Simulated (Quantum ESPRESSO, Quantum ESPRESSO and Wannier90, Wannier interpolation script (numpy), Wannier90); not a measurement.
## HfCo: cost and accuracy of the Hall conductivities

Aim: repeat the whole chain for HfCo with tighter settings, and see what each step buys.

Method: PBE, plane waves, spinors with spin–orbit coupling; Wannier interpolation, in Quantum ESPRESSO and Wannier90.

This is a report of a sequence of runs, with most program output left out.

## Step 1: Starting point

Symmetry: Pm-3m, No. 221, cubic system. The conventional cell has a = 3.164 Å, b = 3.164 Å, c = 3.164 Å, α = 90.00°, β = 90.00°, γ = 90.00°. Nearest to Hf lie 8 Co at 2.74 Å. Nearest to Co lie 8 Hf at 2.74 Å. Farther neighbours are not listed.

The cell is taken from the Crystallography Open Database. 

## Step 2: SCF on spinors, Quantum ESPRESSO

Without spin–orbit coupling the anomalous Hall conductivity of a collinear magnet vanishes, so the run uses two-component states. It also sets the energy scale for the windows of the Wannier step. With the coupling on, the direction of the moments lowers the symmetry and decides which components may be finite.

Starting order: parallel moments, majority spin along (0.00, 0.00, 1.00).

Input file scf.in:

```
&control
  calculation = 'scf', prefix = 'w', outdir = './tmp', pseudo_dir = './pseudo'
/
&system
  ibrav = 0, nat = 2, ntyp = 2
  ecutwfc = 72
  occupations = 'smearing', smearing = 'fd', degauss = 0.003675
  nbnd = 55
  noncolin = .true., lspinorb = .true.
  starting_magnetization(2) = 0.176, angle1(2) = 0.0000, angle2(2) = 0.0000
/
&electrons
  conv_thr = 1e-09, mixing_beta = 0.4, mixing_mode = 'plain', electron_maxstep = 100
/
CELL_PARAMETERS angstrom
 3.16400000 0.00000000 0.00000000
 0.00000000 3.16400000 0.00000000
 0.00000000 0.00000000 3.16400000
ATOMIC_SPECIES
 Hf 1.0 Hf.upf
 Co 1.0 Co.upf
ATOMIC_POSITIONS crystal
 Hf 0.50000000 0.50000000 0.50000000
 Co 0.00000000 0.00000000 0.00000000
K_POINTS automatic
 5 5 5 0 0 0
```

Launch:

```bash
$ OMP_NUM_THREADS=1 mpirun -n 4 pw.x -nk 4 -in scf.in > scf.out
```

Elapsed: 24 s, on 4 MPI ranks of Arm Neoverse V2, shared host; 95 s of CPU time.

This step gave:

- Fermi energy: 16.92 eV
- magnetization: 0, 0, 0.91 μB
- absolute magnetization: 1.21 μB

The run ends ferromagnetic, in the typed pattern.

## Step 3: States on the Wannier mesh

This interface needs every point of a uniform mesh, without symmetry, and many empty states for the outer window.

Input file nscf.in:

```
&control
  calculation = 'nscf', prefix = 'w', outdir = './tmp', pseudo_dir = './pseudo', verbosity = 'low'
/
&system
  ibrav = 0, nat = 2, ntyp = 2
  ecutwfc = 72
  occupations = 'smearing', smearing = 'fd', degauss = 0.003675
  nbnd = 90
  noncolin = .true., lspinorb = .true.
  starting_magnetization(2) = 0.176, angle1(2) = 0.0000, angle2(2) = 0.0000
  nosym = .true., noinv = .true.
/
&electrons
  conv_thr = 1e-09, mixing_beta = 0.4, mixing_mode = 'plain', electron_maxstep = 100, diago_full_acc = .true.
/
CELL_PARAMETERS angstrom
 3.16400000 0.00000000 0.00000000
 0.00000000 3.16400000 0.00000000
 0.00000000 0.00000000 3.16400000
ATOMIC_SPECIES
 Hf 1.0 Hf.upf
 Co 1.0 Co.upf
ATOMIC_POSITIONS crystal
 Hf 0.50000000 0.50000000 0.50000000
 Co 0.00000000 0.00000000 0.00000000
K_POINTS crystal
64
 0.0000000000 0.0000000000 0.0000000000 0.01562500
 0.0000000000 0.0000000000 0.2500000000 0.01562500
 0.0000000000 0.0000000000 0.5000000000 0.01562500
 ... (the rest of the uniform mesh)
```

Launch:

```bash
$ OMP_NUM_THREADS=1 mpirun -n 4 pw.x -nk 4 -in nscf.in > nscf.out
```

Wall time 90 s (4 MPI ranks).

## Step 4: Overlaps, projections and spin matrices

Overlaps between neighbouring points give spreads and the position operator; the spin matrices serve the spin current.

Input file pw2wan.in:

```
&inputpp
  outdir = './tmp', prefix = 'w', seedname = 'w'
  write_mmn = .true., write_amn = .true., write_spn = .true., spn_formatted = .true.
/
```

Launch:

```bash
$ OMP_NUM_THREADS=1 mpirun -n 4 pw2wannier90.x -in pw2wan.in > pw2wannier90.out
```

Elapsed: 19 s, on 4 MPI ranks.

## Step 5: Subspace and localisation

Wannier90 first disentangles the subspace, then fixes the gauge.

Input file w.win:

```
num_wann = 36
num_bands = 74
exclude_bands = 1-16
dis_win_max = 58.45
dis_froz_max = 18.92
dis_num_iter = 200
dis_conv_tol = 1e-7
dis_mix_ratio = 0.8
num_iter = 200
conv_tol = 1e-6
conv_window = 4
num_print_cycles = 50
guiding_centres = true
spinors = true
spn_formatted = true
write_u_matrices = true
begin projections
f=0.500000,0.500000,0.500000:s;p;d
f=0.000000,0.000000,0.000000:s;p;d
end projections
begin unit_cell_cart
ang
 3.16400000 0.00000000 0.00000000
 0.00000000 3.16400000 0.00000000
 0.00000000 0.00000000 3.16400000
end unit_cell_cart
begin atoms_frac
Hf 0.50000000 0.50000000 0.50000000
Co 0.00000000 0.00000000 0.00000000
end atoms_frac
mp_grid = 4 4 4
begin kpoints
 0.0000000000 0.0000000000 0.0000000000
 0.0000000000 0.0000000000 0.2500000000
 0.0000000000 0.0000000000 0.5000000000
 ... (the rest of the uniform mesh)
end kpoints
```

Launch:

```bash
$ OMP_NUM_THREADS=1 mpirun -n 4 wannier90.x w > wannier90.out
```

Numbers from this step:

| Item | Value |
| --- | --- |
| gauge-invariant spread | 28.24 Å² |
| diagonal spread | 0.002259 Å² |
| off-diagonal spread | 5.889 Å² |
| total spread | 34.13 Å² |

## Step 6: Sums over the zone

Now the model is summed over the zone. Several meshes show the convergence; the finer ones use the symmetry of the state to skip equivalent points.

A script takes Wannier90's subspace and gauge as they are, with no iterations of its own, and reads the exact spin matrices. Pairs of states closer than 0.02 eV are damped in the spin and orbital sums (the key broadening serves the optics alone). Meshes are rounded to multiples of the Wannier mesh, and the results are averaged over the point group, which imposes its zeros and equalities. Vectors are given as (σ_yz, σ_zx, σ_xy). The axis is that of the majority spin, which the programs print as a positive magnetization (up less down electrons); the magnetic moment of electrons points against their spin, so papers that count along it give the other sign.

Input file berry.in:

```
seed = w
model = wannier90
reduce_mesh = true
fermi_energy = 16.91964
temperature = 200
threads = 4
electrons = 13
moments = 0.000 0.000 -0.057  -0.000 0.000 1.057
meshes = 32 32 32  68 68 68  100 100 100
outer_window = 8.66 58.45
frozen_window = 8.66 18.92
broadening = 0.1
plane = -0.5 -0.0 -0.5  1 0 0  0 0 1
plane_points = 61
node_window = 0.2
node_mesh = 14
```

Launch:

```bash
$ python berry.py berry.in
```

It took 99 s on 4 threads; peak memory 0.36 GiB; 5.9 min of CPU time.

The model could not be held against a path, so its sums are not taken as properties.

Numbers from this step:

```
least singular value of the projections : 0.05068
```

## Step 7: SCF on spinors, Quantum ESPRESSO

The chain is run anew with the cutoff, the self-consistent mesh and the top of the frozen window raised together, so their effects aren't told apart.

Starting order: parallel moments, majority spin along (0.00, 0.00, 1.00).

Changes to scf.in since step 2:

```diff
@@ -5,3 +5,3 @@
   ibrav = 0, nat = 2, ntyp = 2
-  ecutwfc = 72
+  ecutwfc = 82
   occupations = 'smearing', smearing = 'fd', degauss = 0.003675
@@ -25,2 +25,2 @@
 K_POINTS automatic
- 5 5 5 0 0 0
+ 7 7 7 0 0 0
```

Launch:

```bash
$ OMP_NUM_THREADS=1 mpirun -n 4 pw.x -nk 4 -in scf.in > scf.out
```

Wall time 56 s (4 MPI ranks).

Read from the output:

| Property | Result |
| --- | --- |
| Fermi energy | 17.14 eV |
| magnetization | 0, 0, 0.79 μB |
| absolute magnetization | 1.06 μB |

The run ends ferromagnetic, in the typed pattern.

Against the run before, the free energy moves by -142 meV an atom.

## Step 8: Subspace and localisation

Wannier90 is run for this member, with up to 200 localisation steps.

Changes to w.win since step 5:

```diff
@@ -4,3 +4,3 @@
 dis_win_max = 58.45
-dis_froz_max = 18.92
+dis_froz_max = 20.14
 dis_num_iter = 200
```

Launch:

```bash
$ OMP_NUM_THREADS=1 mpirun -n 4 wannier90.x w > wannier90.out
```

Read from the output:

```
gauge-invariant spread : 28.52 Å²
diagonal spread        : 0.002170 Å²
off-diagonal spread    : 6.314 Å²
total spread           : 34.84 Å²
```

## Step 9: Berry-phase sums

The same sums are made on Wannier90's model.

Input file berry.in:

```
seed = w
model = wannier90
reduce_mesh = true
fermi_energy = 17.14271
temperature = 200
threads = 4
electrons = 13
moments = 0.000 -0.000 -0.050  0.000 0.000 0.920
meshes = 32 32 32  68 68 68  100 100 100
outer_window = 8.66 58.45
frozen_window = 8.66 20.14
broadening = 0.1
plane = -0.5 -0.0 -0.5  1 0 0  0 0 1
plane_points = 61
node_window = 0.2
node_mesh = 14
```

Launch:

```bash
$ python berry.py berry.in
```

Run time: 99 s. Hardware: 4 threads; peak memory 0.36 GiB; 6 min of CPU time.

The model could not be held against a path, so its sums are not taken as properties.

This step gave:

```yaml
least_singular_value_of_the_projections: 0.05206
```

## Step 10: SCF on spinors, Quantum ESPRESSO

The chain is run anew with the cutoff, the self-consistent mesh, the Wannier mesh and the top of the frozen window raised together, so their effects aren't told apart.

Starting order: parallel moments, majority spin along (0.00, 0.00, 1.00).

Changes to scf.in since step 7:

```diff
@@ -5,3 +5,3 @@
   ibrav = 0, nat = 2, ntyp = 2
-  ecutwfc = 82
+  ecutwfc = 96
   occupations = 'smearing', smearing = 'fd', degauss = 0.003675
@@ -25,2 +25,2 @@
 K_POINTS automatic
- 7 7 7 0 0 0
+ 8 8 8 0 0 0
```

Launch:

```bash
$ OMP_NUM_THREADS=1 mpirun -n 4 pw.x -nk 4 -in scf.in > scf.out
```

Wall time 2.2 min (4 MPI ranks); 8.9 min of CPU time.

This step gave:

```yaml
fermi_energy: 17.06 eV
magnetization: 0, 0, 0.92 μB
absolute_magnetization: 1.25 μB
```

The run ends ferromagnetic, in the typed pattern.

Against the run before, the free energy moves by -17 meV an atom.

## Step 11: Subspace and localisation

Changes to w.win since step 8:

```diff
@@ -3,4 +3,4 @@
 exclude_bands = 1-16
-dis_win_max = 58.45
-dis_froz_max = 20.14
+dis_win_max = 59.63
+dis_froz_max = 21.06
 dis_num_iter = 200
@@ -30,7 +30,7 @@
 end atoms_frac
-mp_grid = 4 4 4
+mp_grid = 5 5 5
 begin kpoints
  0.0000000000 0.0000000000 0.0000000000
- 0.0000000000 0.0000000000 0.2500000000
- 0.0000000000 0.0000000000 0.5000000000
+ 0.0000000000 0.0000000000 0.2000000000
+ 0.0000000000 0.0000000000 0.4000000000
  ... (the rest of the uniform mesh)
```

Launch:

```bash
$ OMP_NUM_THREADS=1 mpirun -n 4 wannier90.x w > wannier90.out
```

This step gave:

```yaml
gauge_invariant_spread: 29.32 Å²
diagonal_spread: 0.001650 Å²
off_diagonal_spread: 6.749 Å²
total_spread: 36.07 Å²
```

## Step 12: Berry-phase sums

Input file berry.in:

```
seed = w
model = wannier90
reduce_mesh = true
fermi_energy = 17.05878
temperature = 200
threads = 4
electrons = 13
moments = 0.000 0.000 -0.067  0.000 -0.000 1.081
meshes = 30 30 30  65 65 65  100 100 100
outer_window = 8.65 59.63
frozen_window = 8.65 21.06
broadening = 0.1
plane = -0.5 -0.0 -0.5  1 0 0  0 0 1
plane_points = 61
node_window = 0.2
node_mesh = 14
```

Launch:

```bash
$ python berry.py berry.in
```

Elapsed: 2 min, on 4 threads; peak memory 0.6 GiB; 6.9 min of CPU time.

The model could not be held against a path, so its sums are not taken as properties.

Read from the output:

| Item | Value |
| --- | --- |
| least singular value of the projections | 0.05377 |

## Step 13: Outcome

- comparison: none obtained

**Reading.** Fewer than two runs gave values that stand (979.6 eV, SCF 5×5×5, Wannier 4×4×4: the model could not be checked on a path, 1115.7 eV, SCF 7×7×7, Wannier 4×4×4: the model could not be checked on a path and 1306.1 eV, SCF 8×8×8, Wannier 5×5×5: the model could not be checked on a path), so the series gives no comparison.

[Logs and program files are shortened in this print: banners, set-up blocks, solver, clock and traceback lines can be left out without a mark of their own.]

[Logs are printed without paths, hosts, clocks, repeated set-up lines and the standing remarks that a program may print on its own settings, such as how far it seeks lower states.]

[Hosts, paths, dates, database ids (printed as entryN), source tags and the programs' standing remarks are cut or masked in the printed files.]

[Where a cell is said to come from a database of computed structures, the database is the Materials Project.]

[Lattice constants of own cells that a recipe calls measured were typed without a cited source.]

[This study's Quantum ESPRESSO runs used version 7.5.]
